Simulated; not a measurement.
# GaP (F-43m): the host for defect calculations, part 2 of 2

Aim: the runs on the perfect crystal GaP (F-43m) that a defect calculation needs first.

Plane-wave PAW DFT, r2SCAN; relaxation of the host's cell and atoms; PAW set soft_1 (the session's first sound run).

So far. Step 3 (Dielectric tensors of the host): The electronic dielectric tensor is isotropic, 10.68. The static dielectric tensor is isotropic, 12.72.

## 5. Defect free supercell at the zone centre

Level of this step: plane-wave PAW DFT, r2SCAN; single point of the defect-free host, a test of the k-point sampling; PAW set soft_1.

The supercell is run at the zone centre, to see how far that sampling misses the dense mesh.

System of this step: GaP (F-43m). The cell holds 54 atoms: 27 Ga and 27 P. Its edges and angles: a = 11.565 Å, b = 11.565 Å, c = 11.565 Å, α = 60.0°, β = 60.0°, γ = 60.0°.

Contents of pristine.sampling_gamma/input.yaml:

```yaml
crystal:
  lattice:
    - [0.0, 8.1774375, 8.1774375]
    - [8.1774375, 0.0, 8.1774375]
    - [8.1774375, 8.1774375, 0.0]
  atoms:
    - { symbol: Ga, position: [0.0, 0.0, 0.0] }
    - { symbol: P, position: [0.25, 0.25, 0.25] }
    - { symbol: Ga, position: [0.0, 0.0, 0.3333333333] }
    - { symbol: P, position: [0.25, 0.25, 0.5833333333] }
    - { symbol: Ga, position: [0.0, 0.0, 0.6666666667] }
    - { symbol: P, position: [0.25, 0.25, 0.9166666667] }
    - { symbol: Ga, position: [0.0, 0.3333333333, 0.0] }
    - { symbol: P, position: [0.25, 0.5833333333, 0.25] }
    - { symbol: Ga, position: [0.0, 0.3333333333, 0.3333333333] }
    - { symbol: P, position: [0.25, 0.5833333333, 0.5833333333] }
    - { symbol: Ga, position: [0.0, 0.3333333333, 0.6666666667] }
    - { symbol: P, position: [0.25, 0.5833333333, 0.9166666667] }
    - { symbol: Ga, position: [0.0, 0.6666666667, 0.0] }
    - { symbol: P, position: [0.25, 0.9166666667, 0.25] }
    - { symbol: Ga, position: [0.0, 0.6666666667, 0.3333333333] }
    - { symbol: P, position: [0.25, 0.9166666667, 0.5833333333] }
    - { symbol: Ga, position: [0.0, 0.6666666667, 0.6666666667] }
    - { symbol: P, position: [0.25, 0.9166666667, 0.9166666667] }
    - { symbol: Ga, position: [0.3333333333, 0.0, 0.0] }
    - { symbol: P, position: [0.5833333333, 0.25, 0.25] }
    - { symbol: Ga, position: [0.3333333333, 0.0, 0.3333333333] }
    - { symbol: P, position: [0.5833333333, 0.25, 0.5833333333] }
    - { symbol: Ga, position: [0.3333333333, 0.0, 0.6666666667] }
    - { symbol: P, position: [0.5833333333, 0.25, 0.9166666667] }
    - { symbol: Ga, position: [0.3333333333, 0.3333333333, 0.0] }
    - { symbol: P, position: [0.5833333333, 0.5833333333, 0.25] }
    - { symbol: Ga, position: [0.3333333333, 0.3333333333, 0.3333333333] }
    - { symbol: P, position: [0.5833333333, 0.5833333333, 0.5833333333] }
    - { symbol: Ga, position: [0.3333333333, 0.3333333333, 0.6666666667] }
    - { symbol: P, position: [0.5833333333, 0.5833333333, 0.9166666667] }
    - { symbol: Ga, position: [0.3333333333, 0.6666666667, 0.0] }
    - { symbol: P, position: [0.5833333333, 0.9166666667, 0.25] }
    - { symbol: Ga, position: [0.3333333333, 0.6666666667, 0.3333333333] }
    - { symbol: P, position: [0.5833333333, 0.9166666667, 0.5833333333] }
    - { symbol: Ga, position: [0.3333333333, 0.6666666667, 0.6666666667] }
    - { symbol: P, position: [0.5833333333, 0.9166666667, 0.9166666667] }
    - { symbol: Ga, position: [0.6666666667, 0.0, 0.0] }
    - { symbol: P, position: [0.9166666667, 0.25, 0.25] }
    - { symbol: Ga, position: [0.6666666667, 0.0, 0.3333333333] }
    - { symbol: P, position: [0.9166666667, 0.25, 0.5833333333] }
    - { symbol: Ga, position: [0.6666666667, 0.0, 0.6666666667] }
    - { symbol: P, position: [0.9166666667, 0.25, 0.9166666667] }
    - { symbol: Ga, position: [0.6666666667, 0.3333333333, 0.0] }
    - { symbol: P, position: [0.9166666667, 0.5833333333, 0.25] }
    - { symbol: Ga, position: [0.6666666667, 0.3333333333, 0.3333333333] }
    - { symbol: P, position: [0.9166666667, 0.5833333333, 0.5833333333] }
    - { symbol: Ga, position: [0.6666666667, 0.3333333333, 0.6666666667] }
    - { symbol: P, position: [0.9166666667, 0.5833333333, 0.9166666667] }
    - { symbol: Ga, position: [0.6666666667, 0.6666666667, 0.0] }
    - { symbol: P, position: [0.9166666667, 0.9166666667, 0.25] }
    - { symbol: Ga, position: [0.6666666667, 0.6666666667, 0.3333333333] }
    - { symbol: P, position: [0.9166666667, 0.9166666667, 0.5833333333] }
    - { symbol: Ga, position: [0.6666666667, 0.6666666667, 0.6666666667] }
    - { symbol: P, position: [0.9166666667, 0.9166666667, 0.9166666667] }
basis:
  ecutwfc: 500
  xc_grid: 2
hamiltonian:
  xc: r2scan
  pseudopotentials: { kind: paw, paw: { folder: soft_1 } }
kpoints:
  mp_grid: { grid: [1, 1, 1] }
scf:
  occupations: { method: fermi_dirac, width: 0.01 }
  max_iter: 100
  lower_state_search: "off"
checkpoint:
  write: "../pristine.sampling_gamma.run"
  compress: false
  write_wavefunctions: false
  write_every: 100000
```

On the command line:

```
$ dft run input.yaml --threads 32 --pin off --max-ram 84787MiB --backend cuda --events-out ev --progress --plain --runs-dir out --max-vram 78GiB
```

Numbers of over 12 decimals in the logs are rounded to 6 here.

Log:

```text
[...]
GPU FFT provider: cuFFT
GPU libraries: cuBLAS 13.8.1, cuFFT 12.4.0, cuSOLVER 12.3.2
[...]
Crystal: 54 atoms, lattice volume = 1093.658 Å³
Basis set: ecut = 500 eV, 27725 PW (Γ), exchange–correlation on 180×180×180 points (8 copies of the dense FFT grid, shifted against one another)
Bands: 297, of which v1, the nominal top of the filled ones, is band 243 counted from 1 (242 counted from 0)
Symmetry: 648 space group operations
[...]
k-points: 1
[...]
GPU buffer pool allocated for 729000 grid points (all kernels)
[...]
SCF iter   1: F=-122846.695817 eV  HF=-122850.954156 eV  |Δ(HF+E_count)|=         —  Δρ=5.49e-2  dr2=2.37e1  dr2_τ=5.97e-1  Hψ=1145
[...]
SCF iter   3: F=-122850.164891 eV  HF=-122850.164910 eV  |Δ(HF+E_count)|=   4.66e-1  Δρ=3.63e-3  dr2=2.19e-1  dr2_τ=3.50e-3  Hψ=370
automatic band count: iteration 3 solves 281 bands in place of 297: the levels show a gap, and the empty bands left out lie too high to hold charge; the band table lists the bands solved (type scf.n_extra_bands for more)
SCF iter   4: F=-122850.183958 eV  HF=-122850.188562 eV  |Δ(HF+E_count)|=   2.37e-2  Δρ=1.80e-3  dr2=1.71e-2  dr2_τ=2.61e-4  Hψ=535
[...]
SCF iter   9: F=-122850.189170 eV  HF=-122850.189170 eV  |Δ(HF+E_count)|=   2.06e-7  Δρ=1.17e-6  dr2=2.51e-8  dr2_τ=2.36e-10  Hψ=753
SCF 1 converged in 9 iterations: F = -122850.189170 eV  dr2 = 2.51e-8
[...]
SCF converged after 9 iterations
Free energy (F): -122850.189170 eV
[...]
Internal energy: -122850.189170 eV  (E = F + TS)
E sigma→0 (E₀):  -122850.189170 eV
Fermi energy:    7.954454 eV
[...]
```

Run time: 1.7 s. Hardware: 1 × NVIDIA GB200 with 32 threads of Arm Neoverse V2, shared host; peak memory 1.1 GiB.

## 6. Defect free supercell at the quarter point

The supercell is run at one point off the zone centre, to see how far that sampling misses the dense mesh.

pristine.sampling_quarter/input.yaml, as its differences from pristine.sampling_gamma/input.yaml of step 5:

```diff
@@ -67,3 +67,3 @@
 kpoints:
-  mp_grid: { grid: [1, 1, 1] }
+  mp_grid: { grid: [1, 1, 1], shift: [0.25, 0.25, 0.25] }
 scf:
@@ -73,3 +73,3 @@
 checkpoint:
-  write: "../pristine.sampling_gamma.run"
+  write: "../pristine.sampling_quarter.run"
   compress: false
```

Log:

```text
[...]
GPU FFT provider: cuFFT
GPU libraries: cuBLAS 13.8.1, cuFFT 12.4.0, cuSOLVER 12.3.2
[...]
Crystal: 54 atoms, lattice volume = 1093.658 Å³
Basis set: ecut = 500 eV, 27725 PW (Γ), exchange–correlation on 180×180×180 points (8 copies of the dense FFT grid, shifted against one another)
Bands: 297, of which v1, the nominal top of the filled ones, is band 243 counted from 1 (242 counted from 0)
Symmetry: 162 space group operations
k-points: 1
[...]
GPU buffer pool allocated for 729000 grid points (all kernels)
[...]
SCF iter   1: F=-122854.427003 eV  HF=-122857.483198 eV  |Δ(HF+E_count)|=         —  Δρ=5.22e-2  dr2=2.05e1  dr2_τ=5.16e-1  Hψ=1156
[...]
SCF iter   9: F=-122857.216440 eV  HF=-122857.216440 eV  |Δ(HF+E_count)|=   1.77e-7  Δρ=8.58e-7  dr2=1.29e-8  dr2_τ=1.05e-10  Hψ=910
SCF 1 converged in 9 iterations: F = -122857.216440 eV  dr2 = 1.29e-8
[...]
SCF converged after 9 iterations
Free energy (F): -122857.216440 eV
[...]
Internal energy: -122857.216440 eV  (E = F + TS)
E sigma→0 (E₀):  -122857.216440 eV
Fermi energy:    7.909686 eV
[...]
```

Wall time 2.2 s (1 × NVIDIA GB200 with 32 threads); peak memory 1.4 GiB; 3.6 s of CPU time.

## 7. What came out

* primitive cell vectors, lengths: 3.855, 3.855, 3.855 Å
* electronic dielectric constant: 10.68
* static dielectric constant: 12.72
* gap on the k-mesh of the response run (PBEsol): 1.52 eV
* energy an atom at the zone centre alone less that on the dense mesh: 0.242 eV
* energy an atom at one point at (¼, ¼, ¼) less that on the dense mesh: 0.112 eV

What this shows: The k-mesh can miss the band edges, so this gap is an upper bound at this level. All at zero temperature.

[Logs are printed without paths, hosts, clocks, repeated set-up lines and the standing remarks that a program may print on its own settings, such as how far it seeks lower states.]

[Hosts, paths, dates, database ids (printed as entryN), source tags and the programs' standing remarks are cut or masked in the printed files.]

[Runs of the host that timed out are not shown.]

[For some hosts the program warned that the k-mesh of the response run may be too coarse for force constants and the static dielectric constant; such warnings are not always shown.]

[The program warned that the k-mesh of a response run behind this text may be too coarse: force constants, and the static dielectric constant and all else formed from them, are not shown converged.]
